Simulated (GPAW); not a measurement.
**Cost against accuracy in the optics of ZnS**

Aim: to see which settings the spectrum of ZnS depends on, and what each costs. The cell comes from an older database entry, whose edges can differ from later determinations, mostly by under a per cent.

Main program and level: GPAW 26.7.0; DFT, PBE, plane-wave PAW (GPAW data sets), scalar-relativistic, RPA, optical limit.

The database entry behind the starting cell differs from later determinations by our own check (about 0.1 % short), so it need not match the best structure at ambient conditions.

## 1. Starting point

Symmetry: F-43m, No. 216, cubic system. The conventional cell has a = 5.404 Å, b = 5.404 Å, c = 5.404 Å, α = 90.00°, β = 90.00°, γ = 90.00°. Nearest to Zn lie 4 S at 2.34 Å. S has 4 Zn at 2.34 Å nearest. Farther neighbours and most contacts between anions are not listed.

Coordinates:

```
Zn S
1.0
     0.00000    2.70200    2.70200
     2.70200    0.00000    2.70200
     2.70200    2.70200    0.00000
Zn S
1 1
Direct
  0.75000 0.75000 0.75000
  0.00000 0.00000 0.00000
```

## 2. Ground state

The self-consistent density comes first; it also tells whether there is a gap, which decides the occupations and the need for a Drude term.

This step: DFT, PBE, plane-wave PAW (GPAW data sets), scalar-relativistic, ground state (GPAW 26.7.0).

Input file gs.py:

```python
from ase import Atoms
from ase.dft.bandgap import bandgap
from gpaw import GPAW, PW, FermiDirac

atoms = Atoms(['Zn', 'S'],
              cell=[[0.000000000000, 2.702000000000, 2.702000000000],
                    [2.702000000000, 0.000000000000, 2.702000000000],
                    [2.702000000000, 2.702000000000, 0.000000000000]],
              scaled_positions=[[0.750000000000, 0.750000000000, 0.750000000000],
                                [0.000000000000, 0.000000000000, 0.000000000000]],
              pbc=[True, True, True])
atoms.calc = GPAW(mode=PW(550), xc='PBE', kpts={'size': (8, 8, 8), 'gamma': True},
                  occupations=FermiDirac(0.05), maxiter=150, txt='gs.txt')
print('energy (eV)', atoms.get_potential_energy())
print('Fermi level (eV)', atoms.calc.get_fermi_level())
print('valence electrons', atoms.calc.get_number_of_electrons())
print('gap (eV)', bandgap(atoms.calc, output=None)[0])
print('direct gap (eV)', bandgap(atoms.calc, direct=True, output=None)[0])
atoms.calc.write('gs.gpw')
```

Started as:

```sh
$ OMP_NUM_THREADS=1 python gs.py
```

Numbers of over 12 decimals in the logs are rounded to 6 here.

Output:

```text
__  _  _
 | _ |_)|_||  |
 |__||  | ||/\| - 26.7.0

Versions:
  Python: 3.12.14
  ASE:    3.29.0
  Numpy:  2.5.5
  Scipy:  1.18.1
  Libxc:  7.0.0

Input parameters:
  mode=PW(ecut=550.0),
  kpts=MonkhorstPack(size=(8, 8, 8), gamma=True),
  maxiter=150,
  occupations=Occupations(name='fermi-dirac', width=0.05, fixmagmom=False),
  xc=XC(name='PBE')

Diagonalizing LCAO Hamiltonian
Converting LCAO to pw mode

[...]
|          1 |        -2.562 |     2.000 |
|          2 |        -2.562 |     2.000 |
[...]
|         11 |        10.122 |     0.000 |
|         12 |        10.122 |     0.000 |

Gap: 2.105 eV
Transition (v -> c):
  (s=0, k=0, n=8, [0.00, 0.00, 0.00]) -> (s=0, k=0, n=9, [0.00, 0.00, 0.00])
No difference between direct/indirect transitions

--- standard output ---
energy (eV) -6.920834
Fermi level (eV) 4.697028
valence electrons 18.0
gap (eV) 2.104846
direct gap (eV) 2.104846
[key lines of the parts left out:]
Converged in 9 steps
Free energy:      -6.920834
dipole moment: (-14.584137, -14.584137, -14.584137)  # |e|*Ang
```

Elapsed: 10 s, on 1 thread of Arm Neoverse V1, shared host; peak memory 0.14 GiB.

Numbers from this step:

* energy: -6.921 eV
* Fermi energy: 4.697 eV
* gap on the k-mesh: 2.105 eV
* direct gap on the mesh: 2.105 eV
* electrons: 18

There is a gap, 2.10 eV on this mesh (points off the mesh can give less), so no carriers' term is needed.

## 3. Bands for the response

The response needs many more empty bands than the density does.

This step: DFT, PBE, plane-wave PAW (GPAW data sets), scalar-relativistic, bands at fixed density (GPAW 26.7.0).

Input file nscf.py:

```python
from ase.dft.bandgap import bandgap
from gpaw import GPAW, FermiDirac

calc = GPAW('gs.gpw').fixed_density(kpts={'size': (13, 13, 13), 'gamma': True}, nbands=39, convergence={'bands': 33},
                                    occupations=FermiDirac(0.001), txt='nscf.txt')
print('gap (eV)', bandgap(calc, output=None)[0])
print('direct gap (eV)', bandgap(calc, direct=True, output=None)[0])
print('top band over the Fermi level (eV)', min(calc.get_eigenvalues(kpt=k)[32] for k in range(len(calc.get_ibz_k_points()))) - calc.get_fermi_level())
calc.write('full.gpw', mode='all')
```

Started as:

```sh
$ OMP_NUM_THREADS=1 python nscf.py
```

Output:

```text
Diagonalizing LCAO Hamiltonian
Converting LCAO to pw mode
convergence criteria:
- Maximum integral of absolute [eigenst]ate change: 4e-08 eV^2 / valence electron
maximum number of iterations: 150

SCF iterations
|iter     |      energy | eigst |  dens |
|iter:   1||             | +3.63 |       |
|iter:   2||             | +2.45 |       |
|iter:   3||             | +1.62 |       |
[...]
|iter:  24||             | -6.90 |       |
|iter:  25||             | -7.25 |       |
|iter:  26||             | -7.64c|       |
SCF steps: 26
  __  _  _
 | _ |_)|_||  |
 |__||  | ||/\| - 26.7.0

Versions:
  Python: 3.12.14
  ASE:    3.29.0
  Numpy:  2.5.5
  Scipy:  1.18.1
  Libxc:  7.0.0

Input parameters:
  mode=PW(ecut=550.0),
  convergence={'bands': 33},
  gpts=array([21, 21, 21]),
  kpts=MonkhorstPack(size=(13, 13, 13), gamma=True),
  maxiter=150,
  nbands=39,
  occupations=Occupations(name='fermi-dirac', width=0.001, fixmagmom=False),
  parallel={},
  xc=XC(name='PBE')

--- standard output ---
gap (eV) 2.104846
direct gap (eV) 2.104846
top band over the Fermi level (eV) 32.474570
```

Run time: 3.2 min. Hardware: 1 thread; peak memory 0.22 GiB.

## 4. Dielectric function, RPA

Local fields let the induced charge screen the field inside the cell, which as a rule lowers ε, most along directions where the density is uneven.

This step: DFT, PBE, plane-wave PAW (GPAW data sets), scalar-relativistic, RPA, optical limit (GPAW 26.7.0).

Input file df.py:

```python
from gpaw.response.df import DielectricFunction

df = DielectricFunction('full.gpw', frequencies={'type': 'nonlinear', 'domega0': 0.03, 'omega2': 8},
                        ecut=70,
                        eta=0.12,
                        nbands=33,
                        txt='df.txt')
for direction in ['x']:
    df.get_dielectric_function(xc='RPA', direction=direction, filename=f'df_{direction}.csv')
```

Started as:

```sh
$ OMP_NUM_THREADS=1 python df.py
```

Output:

```text
Using integrator: PointIntegrator
NonLinearFrequencyDescriptor(from 0.000 to 54.352 eV, 476 points)
Nonperiodic BCs:  [False False False]
Using integrator: PointIntegrator
NonLinearFrequencyDescriptor(from 0.000 to 54.352 eV, 476 points)
Nonperiodic BCs:  [False False False]

Calculating chi0 body with:
    Ground state adapter containing:
    Number of spins: 1
    Number of kpoints: 2197
    Number of irreducible kpoints: 84
    Number of completely occupied states: 9
    Number of partially occupied states: 9

    Linear response parametrization:
    q_c: [0.0, 0.0, 0.0]
[...]
Calculating chi0 optical extensions with:
    Ground state adapter containing:
    Number of spins: 1
    Number of kpoints: 2197
    Number of irreducible kpoints: 84
    Number of completely occupied states: 9
    Number of partially occupied states: 9

    Linear response parametrization:
    Number of frequency points: 476
    Planewave cutoff: 70.0
    Number of bands: 33
    Number of planewaves: 59
    Broadening (eta): 0.12
Integrating chi0 head and wings.

Symmetries of q_c:
    Direct symmetries (Uq -> q): 24
    Indirect symmetries (TUq -> q): 24
In total 48 allowed symmetries.

84 groups of equivalent kpoints. 96.176604% reduction.

Integral kind: spectral function wings
```

It took 13 s on 1 thread; peak memory 0.3 GiB.

Read-outs, printed or worked out from the files:

| Item | Value |
| --- | --- |
| electronic dielectric constant ε∞, mean over x, y and z (by symmetry where fewer were run) | 5.576 |
| main peak of Im epsilon, first axis | 5.936 eV |

Values under the direct gap are tails of Lorentzian lines. Table of Im ε, E ∥ x by photon energy; read off at these points:

```csv
photon energy (eV),"Im ε, E ∥ x"
0.00,0
0.50,0.0201
1.00,0.0451
1.50,0.0880
2.00,0.339
2.50,1.03
3.00,1.30
3.50,2.18
4.00,3.06
4.50,5.69
4.61,6.38
5.00,4.82
5.50,5.30
5.92,12.3
6.00,11.7
6.33,10.8
6.50,8.07
7.00,4.75
7.50,6.06
7.61,6.27
8.00,5.65
8.50,5.07
9.00,3.66
9.50,2.95
10.00,2.37
10.50,2.39
11.00,2.13
11.50,1.77
12.00,1.53
12.50,1.65
13.00,1.31
13.50,1.18
```

The most distinct maxima of the Im ε, E ∥ x lie at 4.61, 5.92 and 7.61 eV, the highest at 5.92 eV. 

## 5. Scissors of 0.25 eV

The gap is opened by hand; the transitions move up and the static response falls.

df.py: that of step 4 with these lines changed.

```diff
@@ -6,2 +6,3 @@
                         nbands=33,
+                        eshift=0.25,
                         txt='df.txt')
```

Started as:

```sh
$ OMP_NUM_THREADS=1 python df.py
```

Output:

```text
Using integrator: PointIntegrator
NonLinearFrequencyDescriptor(from 0.000 to 54.352 eV, 476 points)
Nonperiodic BCs:  [False False False]
Using integrator: PointIntegrator
NonLinearFrequencyDescriptor(from 0.000 to 54.352 eV, 476 points)
Nonperiodic BCs:  [False False False]

Calculating chi0 body with:
    Ground state adapter containing:
    Number of spins: 1
    Number of kpoints: 2197
    Number of irreducible kpoints: 84
    Number of completely occupied states: 9
    Number of partially occupied states: 9

    Linear response parametrization:
    q_c: [0.0, 0.0, 0.0]
[...]
Calculating chi0 optical extensions with:
    Ground state adapter containing:
    Number of spins: 1
    Number of kpoints: 2197
    Number of irreducible kpoints: 84
    Number of completely occupied states: 9
    Number of partially occupied states: 9

    Linear response parametrization:
    Number of frequency points: 476
    Planewave cutoff: 70.0
    Number of bands: 33
    Number of planewaves: 59
    Broadening (eta): 0.12
Integrating chi0 head and wings.

Symmetries of q_c:
    Direct symmetries (Uq -> q): 24
    Indirect symmetries (TUq -> q): 24
In total 48 allowed symmetries.

84 groups of equivalent kpoints. 96.176604% reduction.

Integral kind: spectral function wings
```

The job ended after 13 s (1 thread; peak memory 0.3 GiB).

This step gave:

```
electronic dielectric constant ε∞, mean over x, y and z (by symmetry where fewer were run) : 5.394
main peak of Im epsilon, first axis                                                        : 6.187 eV
```

The runs together. Table of Im ε by photon energy; read off at these points:

```
photon energy (eV)  base run  scissors of 0.25 eV
              0.00         0                    0
              0.50    0.0201               0.0168
              1.00    0.0451               0.0369
              1.50    0.0880               0.0666
              2.00     0.339                0.141
              2.50      1.03                0.418
              3.00      1.30                 1.06
              3.50      2.18                 1.50
              4.00      3.06                 2.41
              4.50      5.69                 4.85
              4.61      6.38                 4.66
              5.00      4.82                 5.39
              5.50      5.30                 5.36
              5.92      12.3                 6.92
              6.00      11.7                 8.84
              6.18      9.49                 12.4
              6.33      10.8                 10.2
              6.50      8.07                 10.2
              7.00      4.75                 5.38
              7.50      6.06                 5.04
              7.61      6.27                 6.00
              8.00      5.65                 6.13
              8.50      5.07                 4.92
              9.00      3.66                 4.09
              9.50      2.95                 3.61
             10.00      2.37                 2.65
             10.50      2.39                 2.25
             11.00      2.13                 2.42
             11.50      1.77                 2.10
             12.00      1.53                 1.63
             12.50      1.65                 1.58
             13.00      1.31                 1.40
             13.50      1.18                 1.28
```

ε∞ goes from 5.58 to 5.39 and the main peak goes from 5.94 to 6.19 eV, at about the same cost with the bands' step included (this step alone took 13 s, against 13 s).

## 6. Scissors of 0.5 eV

A scissors shift moves all empty bands up rigidly, as a cheap stand-in for the quasiparticle correction.

df.py: that of step 5 with these lines changed.

```diff
@@ -6,3 +6,3 @@
                         nbands=33,
-                        eshift=0.25,
+                        eshift=0.5,
                         txt='df.txt')
```

Started as:

```sh
$ OMP_NUM_THREADS=1 python df.py
```

Output:

```text
Using integrator: PointIntegrator
NonLinearFrequencyDescriptor(from 0.000 to 54.352 eV, 476 points)
Nonperiodic BCs:  [False False False]
Using integrator: PointIntegrator
NonLinearFrequencyDescriptor(from 0.000 to 54.352 eV, 476 points)
Nonperiodic BCs:  [False False False]

Calculating chi0 body with:
    Ground state adapter containing:
    Number of spins: 1
    Number of kpoints: 2197
    Number of irreducible kpoints: 84
    Number of completely occupied states: 9
    Number of partially occupied states: 9

    Linear response parametrization:
    q_c: [0.0, 0.0, 0.0]
[...]
Calculating chi0 optical extensions with:
    Ground state adapter containing:
    Number of spins: 1
    Number of kpoints: 2197
    Number of irreducible kpoints: 84
    Number of completely occupied states: 9
    Number of partially occupied states: 9

    Linear response parametrization:
    Number of frequency points: 476
    Planewave cutoff: 70.0
    Number of bands: 33
    Number of planewaves: 59
    Broadening (eta): 0.12
Integrating chi0 head and wings.

Symmetries of q_c:
    Direct symmetries (Uq -> q): 24
    Indirect symmetries (TUq -> q): 24
In total 48 allowed symmetries.

84 groups of equivalent kpoints. 96.176604% reduction.

Integral kind: spectral function wings
```

The job ended after 12 s (1 thread; peak memory 0.3 GiB).

This step gave:

```
electronic dielectric constant ε∞, mean over x, y and z (by symmetry where fewer were run) : 5.229
main peak of Im epsilon, first axis                                                        : 6.440 eV
```

The runs together. The Im ε by photon energy; read off at these points:

```csv
photon energy (eV),base run,scissors of 0.5 eV
0.00,0,0
0.50,0.0201,0.0143
1.00,0.0451,0.0309
1.50,0.0880,0.0535
2.00,0.339,0.0947
2.50,1.03,0.345
3.00,1.30,1.04
3.50,2.18,1.30
4.00,3.06,2.17
4.50,5.69,3.08
4.61,6.38,4.79
5.00,4.82,5.70
5.50,5.30,4.84
5.92,12.3,5.64
6.00,11.7,5.32
6.33,10.8,10.8
6.50,8.07,11.8
7.00,4.75,8.13
7.50,6.06,4.75
7.61,6.27,4.57
8.00,5.65,6.11
8.50,5.07,5.67
9.00,3.66,5.09
9.50,2.95,3.68
10.00,2.37,2.97
10.50,2.39,2.38
11.00,2.13,2.40
11.50,1.77,2.15
12.00,1.53,1.78
12.50,1.65,1.54
13.00,1.31,1.67
13.50,1.18,1.32
```

ε∞ goes from 5.58 to 5.23 and the main peak goes from 5.94 to 6.44 eV, at about the same cost with the bands' step included (this step alone took 12 s, against 13 s).

The most distinct maxima of the Im ε (base run) lie at 4.61, 5.92 and 7.61 eV, the highest at 5.92 eV. 

## 7. Scissors of 0.75 eV

df.py: that of step 6 with these lines changed.

```diff
@@ -6,3 +6,3 @@
                         nbands=33,
-                        eshift=0.5,
+                        eshift=0.75,
                         txt='df.txt')
```

Started as:

```sh
$ OMP_NUM_THREADS=1 python df.py
```

Output:

```text
Using integrator: PointIntegrator
NonLinearFrequencyDescriptor(from 0.000 to 54.352 eV, 476 points)
Nonperiodic BCs:  [False False False]
Using integrator: PointIntegrator
NonLinearFrequencyDescriptor(from 0.000 to 54.352 eV, 476 points)
Nonperiodic BCs:  [False False False]

Calculating chi0 body with:
    Ground state adapter containing:
    Number of spins: 1
    Number of kpoints: 2197
    Number of irreducible kpoints: 84
    Number of completely occupied states: 9
    Number of partially occupied states: 9

    Linear response parametrization:
    q_c: [0.0, 0.0, 0.0]
[...]
Calculating chi0 optical extensions with:
    Ground state adapter containing:
    Number of spins: 1
    Number of kpoints: 2197
    Number of irreducible kpoints: 84
    Number of completely occupied states: 9
    Number of partially occupied states: 9

    Linear response parametrization:
    Number of frequency points: 476
    Planewave cutoff: 70.0
    Number of bands: 33
    Number of planewaves: 59
    Broadening (eta): 0.12
Integrating chi0 head and wings.

Symmetries of q_c:
    Direct symmetries (Uq -> q): 24
    Indirect symmetries (TUq -> q): 24
In total 48 allowed symmetries.

84 groups of equivalent kpoints. 96.176604% reduction.

Integral kind: spectral function wings
```

The job ended after 12 s (1 thread; peak memory 0.3 GiB).

This step gave:

- electronic dielectric constant ε∞, mean over x, y and z (by symmetry where fewer were run): 5.077
- main peak of Im epsilon, first axis: 6.689 eV

The runs together. Table of Im ε by photon energy; read off at these points:

| photon energy (eV) | base run | scissors of 0.75 eV |
| --- | --- | --- |
| 0.00 | 0 | 0 |
| 0.50 | 0.0201 | 0.0124 |
| 1.00 | 0.0451 | 0.0263 |
| 1.50 | 0.0880 | 0.0444 |
| 2.00 | 0.339 | 0.0727 |
| 2.50 | 1.03 | 0.146 |
| 3.00 | 1.30 | 0.425 |
| 3.50 | 2.18 | 1.06 |
| 4.00 | 3.06 | 1.50 |
| 4.50 | 5.69 | 2.40 |
| 4.61 | 6.38 | 2.39 |
| 5.00 | 4.82 | 4.87 |
| 5.50 | 5.30 | 5.40 |
| 5.92 | 12.3 | 5.19 |
| 6.00 | 11.7 | 5.37 |
| 6.33 | 10.8 | 5.54 |
| 6.50 | 8.07 | 8.90 |
| 6.71 | 5.64 | 12.3 |
| 7.00 | 4.75 | 10.2 |
| 7.50 | 6.06 | 5.39 |
| 7.61 | 6.27 | 4.82 |
| 8.00 | 5.65 | 5.06 |
| 8.50 | 5.07 | 6.15 |
| 9.00 | 3.66 | 4.93 |
| 9.50 | 2.95 | 4.12 |
| 10.00 | 2.37 | 3.64 |
| 10.50 | 2.39 | 2.66 |
| 11.00 | 2.13 | 2.27 |
| 11.50 | 1.77 | 2.42 |
| 12.00 | 1.53 | 2.10 |
| 12.50 | 1.65 | 1.64 |
| 13.00 | 1.31 | 1.59 |
| 13.50 | 1.18 | 1.42 |

ε∞ goes from 5.58 to 5.08 and the main peak goes from 5.94 to 6.69 eV, at about the same cost with the bands' step included (this step alone took 12 s, against 13 s).

[end of part 1 of 2]

[Machine, clock and banner lines and Python warnings are left out of the logs.]

[Logs are printed without paths, hosts, clocks, repeated set-up lines and the standing remarks that a program may print on its own settings, such as how far it seeks lower states.]

[Hosts, paths, dates, database ids (printed as entryN), source tags and the programs' standing remarks are cut or masked in the printed files.]
